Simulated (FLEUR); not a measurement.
# Does KCrF3 carry moments in FLEUR?, part 2 of 3

Wanted: the moments of KCrF3 and the energy gained by spin polarisation.

FLEUR MaX-R8.1; PBE with U = 4.4 eV, J = 0.9 eV on Cr d; all-electron FLAPW, Dirac cores, scalar-relativistic bands.

So far. Step 2 (Order 1, typed as ferro +): After 24 cycles the largest moment stands at 3.72 μB.

## 3. Order 2, typed as no spin polarisation

A spinless run shows what the cell costs with no moments; under a U that can hold a penalty on part-filled orbitals beside the lost exchange.

The input, inp.xml:

```
<?xml version="1.0" encoding="UTF-8" standalone="no"?>
<fleurInput fleurInputVersion="0.39">
   <comment>
      KCrF3
   </comment>
   <calculationSetup>
      <cutoffs Kmax="4.4" Gmax="13.2" GmaxXC="13.2" numbands="0"/>
      <scfLoop itmax="130" minDistance="0.0001" maxIterBroyd="15" imix="Anderson" alpha="0.05" precondParam="0.0" spinf="2.0" sdNocoIR="T"/>
      <coreElectrons ctail="T" frcor="F" kcrel="0" coretail_lmax="0"/>
      <xcFunctional name="pbe" relativisticCorrections="F"/>
      <magnetism jspins="1"/>
      <soc l_soc="F" theta="0.0" phi="0.0" spav="F"/>
      <expertModes spex="0" secvar="F"/>
      <geometryOptimization l_f="F" forcealpha="1.0" forcemix="BFGS" epsdisp="0.00001" epsforce="0.00001"/>
      <ldaU l_linMix="F" mixParam="0.05" spinf="1.0"/>
   </calculationSetup>
   <cell>
      <bzIntegration valenceElectrons="44.0" mode="hist" fermiSmearingEnergy="0.00183747">
         <kPointListSelection listName="default-1"/>
         <xi:include xmlns:xi="http://www.w3.org/2001/XInclude" href="kpts.xml"> </xi:include>
      </bzIntegration>
      <xi:include xmlns:xi="http://www.w3.org/2001/XInclude" href="sym.xml"> </xi:include>
      <bulkLattice scale="1.0">
         <bravaisMatrix>
            <row-1>    7.7358017609238052     0.0000000000000000     0.0000000000000000</row-1>
            <row-2>    0.0000000000000000     7.7358017609238052     0.0000000000000000</row-2>
            <row-3>    0.0000000000000000     0.0000000000000000     8.6939439287013691</row-3>
         </bravaisMatrix>
      </bulkLattice>
   </cell>
   <atomSpecies>
      <species name="Potassium (K)" element="K" atomicNumber="19">
         <mtSphere radius="2.8" gridPoints="925" logIncrement="0.013"/>
         <atomicCutoffs lmax="10" lnonsphr="8"/>
         <electronConfig flipSpins="F">
            <coreConfig>(1s1/2) (2s1/2) (2p1/2) (2p3/2)</coreConfig>
            <valenceConfig>(3s1/2) (3p1/2) (3p3/2) (4s1/2)</valenceConfig>
            <stateOccupation state="(4s1/2)" spinUp="0.500000" spinDown="0.500000"/>
         </electronConfig>
         <energyParameters s="4" p="4" d="3" f="4"/>
         <lo type="SCLO" l="0" n="3" eDeriv="0"/>
         <lo type="SCLO" l="1" n="3" eDeriv="0"/>
      </species>
      <species name="Chromium (Cr)" element="Cr" atomicNumber="24">
         <mtSphere radius="2.41" gridPoints="797" logIncrement="0.015"/>
         <atomicCutoffs lmax="10" lnonsphr="8"/>
         <electronConfig flipSpins="F">
            <coreConfig>(1s1/2) (2s1/2) (2p1/2) (2p3/2)</coreConfig>
            <valenceConfig>(3s1/2) (3p1/2) (3p3/2) (4s1/2) (3d3/2) (3d5/2)</valenceConfig>
            <stateOccupation state="(4s1/2)" spinUp="0.500000" spinDown="0.500000"/>
            <stateOccupation state="(3d3/2)" spinUp="1.000000" spinDown="1.000000"/>
            <stateOccupation state="(3d5/2)" spinUp="1.500000" spinDown="1.500000"/>
         </electronConfig>
         <energyParameters s="4" p="4" d="3" f="4"/>
         <ldaU l="2" U="4.4" J="0.9" l_amf="F"/>
         <lo type="SCLO" l="0" n="3" eDeriv="0"/>
         <lo type="SCLO" l="1" n="3" eDeriv="0"/>
      </species>
      <species name="Fluorine (F)" element="F" atomicNumber="9">
         <mtSphere radius="1.36" gridPoints="451" logIncrement="0.024"/>
         <atomicCutoffs lmax="6" lnonsphr="4"/>
         <electronConfig flipSpins="F">
            <coreConfig>(1s1/2)</coreConfig>
            <valenceConfig>(2s1/2) (2p1/2) (2p3/2)</valenceConfig>
            <stateOccupation state="(2p1/2)" spinUp="0.833333" spinDown="0.833333"/>
            <stateOccupation state="(2p3/2)" spinUp="1.666667" spinDown="1.666667"/>
         </electronConfig>
         <energyParameters s="2" p="2" d="3" f="4"/>
      </species>
   </atomSpecies>
   <atomGroups>
      <atomGroup species="Potassium (K)">
         <relPos label="                   1">1.000/2.000 1.000/2.000 1.000/2.000</relPos>
         <force calculate="T" relaxXYZ="TTT"/>
      </atomGroup>
      <atomGroup species="Chromium (Cr)">
         <relPos label="                   2">.0000000000 .0000000000 .0000000000</relPos>
         <force calculate="T" relaxXYZ="TTT"/>
      </atomGroup>
      <atomGroup species="Fluorine (F)">
         <relPos label="                   3">.0000000000 .0000000000 1.000/2.000</relPos>
         <force calculate="T" relaxXYZ="TTT"/>
      </atomGroup>
      <atomGroup species="Fluorine (F)">
         <relPos label="                   4">.0000000000 1.000/2.000 .0000000000</relPos>
         <relPos label="                   5">1.000/2.000 .0000000000 .0000000000</relPos>
         <force calculate="T" relaxXYZ="TTT"/>
      </atomGroup>
   </atomGroups>
   <output dos="F" band="F" slice="F">
      <bandDOS minEnergy="-.5*Htr" maxEnergy="0.5*Htr" sigma="0.015" storeEVData="T"/>
      <plotting iplot="0" polar="F">
         <plot TwoD="T" vec1="  1.0  0.0  0.0" vec2="  0.0  1.0  0.0" vec3="  0.0  0.0  1.0" zero="  0.0  0.0  0.0" file="plot"/>
      </plotting>
      <moessbauerParams electricFieldGradient="F" isomerShift="F" coreHyperfine="F" valenceHyperfine="F"/>
   </output>
</fleurInput>
```

The input, crystal.txt:

```
KCrF3
&input film=F cartesian=F /
4.09361000000  0.00000000000  0.00000000000
0.00000000000  4.09361000000  0.00000000000
0.00000000000  0.00000000000  4.60063700000
1.8897261246
1.0 1.0 1.0

5
19 0.50000000000  0.50000000000  0.50000000000
24 0.00000000000  0.00000000000  0.00000000000
9 0.00000000000  0.00000000000  0.50000000000
9 0.00000000000  0.50000000000  0.00000000000
9 0.50000000000  0.00000000000  0.00000000000

&kpt div1=6 div2=6 div3=6 gamma=T /
```

Started as:

```console
OMP_NUM_THREADS=1 inpgen -f crystal.txt > inpgen.log  # inp.xml is then edited as shown
OMP_NUM_THREADS=1 mpirun -n 4 fleur_MPI > fleur.log
```

The log of the run:

```text
[banner, memory and clock lines left out]
Welcome to FLEUR        (www.flapw.de)
      MaX-Release 8.1          (www.max-centre.eu)

 ========== k-point set info ==========
 Selected k-point list: default-1
 k-point list type: mesh
 6 x 6 x 6
 Number of k points: 40

 ------------Calculation Setup---------------------------
 Number of PE/node        :            4
 Number of OMP-threads    :            1
 k-points in parallel     :            4
 pe's per k-point         :            1
 No of k-point loops      :           10
 Eigenvalue solver        :       lapack
 Number of basis functions:          796
 Approximate size of matrices (H+S) per k-point:         0.009 GB
 no density matrix found ... skipping LDA+U
 Reset of history
 Iteration:     1   Distance:      21.89275334 me/bohr^3
 Iteration:     2   Distance:      20.40437716 me/bohr^3
 Iteration:     3   Distance:      18.63244921 me/bohr^3
 Iteration:     4   Distance:      15.18109216 me/bohr^3
 Iteration:     5   Distance:      11.75042156 me/bohr^3
 Iteration:     6   Distance:      10.65363761 me/bohr^3
 Iteration:     7   Distance:       9.46222235 me/bohr^3
 Iteration:     8   Distance:       3.10504670 me/bohr^3
 Iteration:     9   Distance:       3.39026188 me/bohr^3
 Iteration:    10   Distance:       0.90614028 me/bohr^3
 Iteration:    11   Distance:       0.84002143 me/bohr^3
 Iteration:    12   Distance:       0.45374536 me/bohr^3
 Iteration:    13   Distance:       0.23776418 me/bohr^3
 Iteration:    14   Distance:       0.20236761 me/bohr^3
 Iteration:    15   Distance:       0.16548760 me/bohr^3
 Iteration:    16   Distance:       0.03401513 me/bohr^3
 Iteration:    17   Distance:       0.03112555 me/bohr^3
 Iteration:    18   Distance:       0.01725061 me/bohr^3
 Iteration:    19   Distance:       0.00702912 me/bohr^3
 Iteration:    20   Distance:       0.00456592 me/bohr^3
 Iteration:    21   Distance:       0.00315804 me/bohr^3
 Iteration:    22   Distance:       0.00207555 me/bohr^3
 Iteration:    23   Distance:       0.00159168 me/bohr^3
 Iteration:    24   Distance:       0.00031474 me/bohr^3
 Iteration:    25   Distance:       0.00025126 me/bohr^3
 Iteration:    26   Distance:       0.00003812 me/bohr^3

 ********************************************************************
 Run finished successfully
 Stop message:
   all done
 ********************************************************************

--- out.xml (last complete iteration) ---
<iteration numberForCurrentRun="   26" overallNumber="   26">
         [... left out ...]
         <bandgap value="0.0044818966" units="eV"/>
         <sumValenceSingleParticleEnergies value="-18.5763072662" units="Htr"/>
         <FermiEnergy value="0.2516972750" units="Htr"/>
         <valenceDensity>
            <mtCharges spin="1">
               <mtCharge atomType="1" total="7.9133355" s="2.0044955" p="5.8488611" d="0.0469780" f="0.0093798"/>
               <mtCharge atomType="2" total="12.5809232" s="2.1651204" p="6.2053814" d="4.1021872" f="0.0717967"/>
               <mtCharge atomType="3" total="5.4868483" s="1.5767117" p="3.9090106" d="0.0009854" f="0.0001139"/>
               <mtCharge atomType="4" total="5.5075179" s="1.5750113" p="3.9297309" d="0.0023995" f="0.0003091"/>
            </mtCharges>
            <spinDependentCharge spin="1" total="44.0000000" interstitial="7.0038573" mtSpheres="36.9961427"/>
            <totalCharge value="44.0000000000"/>
         </valenceDensity>
         [... left out ...]
         <totalEnergy value="    -1952.6428540697" units="Htr">
            <sumOfEigenvalues value="    -1105.8009547666">
               <coreElectrons value="-1087.2246475004"/>
               <valenceElectrons value="-18.5763072662"/>
            </sumOfEigenvalues>
            <densityCoulombPotentialIntegral value="-2927.0059746734"/>
            <densityEffectivePotentialIntegral value="-3073.6834570001"/>
            <chargeDenXCDenIntegral value="-113.4256914545"/>
            <FockExchangeEnergyValence value="0.0000000000"/>
            <FockExchangeEnergyCore value="0.0000000000"/>
         [... left out ...]
            <dftUCorrection value="-0.1717722588"/>
            <tkbTimesEntropy value="0.0018154471"/>
            <freeEnergy value="-1952.6446695168"/>
            <extrapolationTo0K value="-1952.6437617933"/>
         </totalEnergy>
         [... left out ...]
         <ldaUDensityMatrixConvergence>
            <distance spin="1" distance="0.000002"/>
         </ldaUDensityMatrixConvergence>
         <densityConvergence units="me/bohr^3">
            <chargeDensity spin="1" distance="0.0000381206"/>
         </densityConvergence>
      </iteration>
```

Wall time 96 s (4 MPI ranks of Arm Neoverse V2, shared host); peak memory 0.31 GiB.

Numbers from this step:

- free energy: -53134.1683 eV
- program's band gap on this mesh (in a metal only a level spacing): 0.004482 eV
- final state: non-magnetic (no spin polarisation)

It lies 4078 meV a seeded atom over the first start.

## 4. A faulty input

A slip in the input shows what the program catches and what it lets pass.

The input, inp.xml:

```
<?xml version="1.0" encoding="UTF-8" standalone="no"?>
<fleurInput fleurInputVersion="0.39">
   <comment>
      KCrF3
   </comment>
   <calculationSetup>
      <cutoffs Kmax="4.4" Gmax="13.2" GmaxXC="13.2" numbands="0"/>
      <scfLoop itmax="50" minDistance="0.0001" maxIterBroyd="15" imix="Anderson" alpha="0.05" precondParam="0.0" spinf="2.0" sdNocoIR="T"/>
      <coreElectrons ctail="T" frcor="F" kcrel="0" coretail_lmax="0"/>
      <xcFunctional name="pbe" relativisticCorrections="F"/>
      <magnetism jspins="1" l_noco="T"/>
      <soc l_soc="F" theta="0.0" phi="0.0" spav="F"/>
      <expertModes spex="0" secvar="F"/>
      <geometryOptimization l_f="F" forcealpha="1.0" forcemix="BFGS" epsdisp="0.00001" epsforce="0.00001"/>
      <ldaU l_linMix="F" mixParam="0.05" spinf="1.0"/>
   </calculationSetup>
   <cell>
      <bzIntegration valenceElectrons="44.0" mode="hist" fermiSmearingEnergy="0.00183747">
         <kPointListSelection listName="default-1"/>
         <xi:include xmlns:xi="http://www.w3.org/2001/XInclude" href="kpts.xml"> </xi:include>
      </bzIntegration>
      <xi:include xmlns:xi="http://www.w3.org/2001/XInclude" href="sym.xml"> </xi:include>
      <bulkLattice scale="1.0">
         <bravaisMatrix>
            <row-1>    7.7358017609238052     0.0000000000000000     0.0000000000000000</row-1>
            <row-2>    0.0000000000000000     7.7358017609238052     0.0000000000000000</row-2>
            <row-3>    0.0000000000000000     0.0000000000000000     8.6939439287013691</row-3>
         </bravaisMatrix>
      </bulkLattice>
   </cell>
   <atomSpecies>
      <species name="Potassium (K)" element="K" atomicNumber="19">
         <mtSphere radius="2.8" gridPoints="925" logIncrement="0.013"/>
         <atomicCutoffs lmax="10" lnonsphr="8"/>
         <electronConfig flipSpins="F">
            <coreConfig>(1s1/2) (2s1/2) (2p1/2) (2p3/2)</coreConfig>
            <valenceConfig>(3s1/2) (3p1/2) (3p3/2) (4s1/2)</valenceConfig>
            <stateOccupation state="(4s1/2)" spinUp="0.500000" spinDown="0.500000"/>
         </electronConfig>
         <energyParameters s="4" p="4" d="3" f="4"/>
         <lo type="SCLO" l="0" n="3" eDeriv="0"/>
         <lo type="SCLO" l="1" n="3" eDeriv="0"/>
      </species>
      <species name="Chromium (3.000" element="Cr" atomicNumber="24">
         <mtSphere radius="2.41" gridPoints="797" logIncrement="0.015"/>
         <atomicCutoffs lmax="10" lnonsphr="8"/>
         <electronConfig flipSpins="F">
            <coreConfig>(1s1/2) (2s1/2) (2p1/2) (2p3/2)</coreConfig>
            <valenceConfig>(3s1/2) (3p1/2) (3p3/2) (4s1/2) (3d3/2) (3d5/2)</valenceConfig>
            <stateOccupation state="(4s1/2)" spinUp="0.5" spinDown="0.5"/>
            <stateOccupation state="(3d3/2)" spinUp="1.0" spinDown="1.0"/>
            <stateOccupation state="(3d5/2)" spinUp="3.0" spinDown="0.0"/>
         </electronConfig>
         <energyParameters s="4" p="4" d="3" f="4"/>
         <ldaU l="2" U="4.4" J="0.9" l_amf="F"/>
         <lo type="SCLO" l="0" n="3" eDeriv="0"/>
         <lo type="SCLO" l="1" n="3" eDeriv="0"/>
      </species>
      <species name="Fluorine (F)" element="F" atomicNumber="9">
         <mtSphere radius="1.36" gridPoints="451" logIncrement="0.024"/>
         <atomicCutoffs lmax="6" lnonsphr="4"/>
         <electronConfig flipSpins="F">
            <coreConfig>(1s1/2)</coreConfig>
            <valenceConfig>(2s1/2) (2p1/2) (2p3/2)</valenceConfig>
            <stateOccupation state="(2p1/2)" spinUp="0.833333" spinDown="0.833333"/>
            <stateOccupation state="(2p3/2)" spinUp="1.666667" spinDown="1.666667"/>
         </electronConfig>
         <energyParameters s="2" p="2" d="3" f="4"/>
      </species>
   </atomSpecies>
   <atomGroups>
      <atomGroup species="Potassium (K)">
         <relPos label="                   1">1.000/2.000 1.000/2.000 1.000/2.000</relPos>
         <force calculate="T" relaxXYZ="TTT"/>
      </atomGroup>
      <atomGroup species="Chromium (3.000">
         <relPos label="                   2">.0000000000 .0000000000 .0000000000</relPos>
         <force calculate="T" relaxXYZ="TTT"/>
      </atomGroup>
      <atomGroup species="Fluorine (F)">
         <relPos label="                   3">.0000000000 .0000000000 1.000/2.000</relPos>
         <force calculate="T" relaxXYZ="TTT"/>
      </atomGroup>
      <atomGroup species="Fluorine (F)">
         <relPos label="                   4">.0000000000 1.000/2.000 .0000000000</relPos>
         <relPos label="                   5">1.000/2.000 .0000000000 .0000000000</relPos>
         <force calculate="T" relaxXYZ="TTT"/>
      </atomGroup>
   </atomGroups>
   <output dos="F" band="F" slice="F">
      <bandDOS minEnergy="-.5*Htr" maxEnergy="0.5*Htr" sigma="0.015" storeEVData="T"/>
      <plotting iplot="0" polar="F">
         <plot TwoD="T" vec1="  1.0  0.0  0.0" vec2="  0.0  1.0  0.0" vec3="  0.0  0.0  1.0" zero="  0.0  0.0  0.0" file="plot"/>
      </plotting>
      <moessbauerParams electricFieldGradient="F" isomerShift="F" coreHyperfine="F" valenceHyperfine="F"/>
   </output>
</fleurInput>
```

The input, crystal.txt:

```
KCrF3
&input film=F cartesian=F /
4.09361000000  0.00000000000  0.00000000000
0.00000000000  4.09361000000  0.00000000000
0.00000000000  0.00000000000  4.60063700000
1.8897261246
1.0 1.0 1.0

5
19 0.50000000000  0.50000000000  0.50000000000
24 0.00000000000  0.00000000000  0.00000000000 : 3.000
9 0.00000000000  0.00000000000  0.50000000000
9 0.00000000000  0.50000000000  0.00000000000
9 0.50000000000  0.00000000000  0.00000000000

&kpt div1=6 div2=6 div3=6 gamma=T /
```

The log of the run:

```text
Welcome to FLEUR        (www.flapw.de)
      MaX-Release 8.1          (www.max-centre.eu)
**************FLEUR-Error*****************
Error message: l_noco=T requires jspins=2
Error occurred in subroutine: fleurinput_postprocess
Error from PE:0/4
*****************************************

Memory (rank 0): 0.028 GB (peak 0.027 GB)
```

Run time: 2.7 s. Hardware: 4 MPI ranks; peak memory 0.11 GiB.

The program refused the input before any cycle.

The program's message: “l_noco=T requires jspins=2”

The fault in the input: non-collinear spins with one spin channel.

Non-collinear spins need jspins = 2.

## 5. The states side by side

Free energies are divided by the number of seeded atoms.

Orders:

```
               start    final state  typed order kept  energy over the lowest (meV a seeded atom)  largest sphere moment (μB)  net moment (μB a primitive cell)  mesh matched  CPU time (s)
             ferro +  ferromagnetic               yes                                           0                       3.719                                 4           yes         594.2
no spin polarisation   non-magnetic                 -                                        4078                           0                                 0           yes         337.6
```

(Continued in part 3 of 3.)

[Logs and program files are shortened in this print: banners, set-up blocks, solver, clock and traceback lines can be left out without a mark of their own.]

[Logs are printed without paths, hosts, clocks, repeated set-up lines and the standing remarks that a program may print on its own settings, such as how far it seeks lower states.]

[Hosts, paths, dates, database ids (printed as entryN), source tags and the programs' standing remarks are cut or masked in the printed files.]

[Where a cell is said to come from a database of computed structures, the database is the Materials Project.]
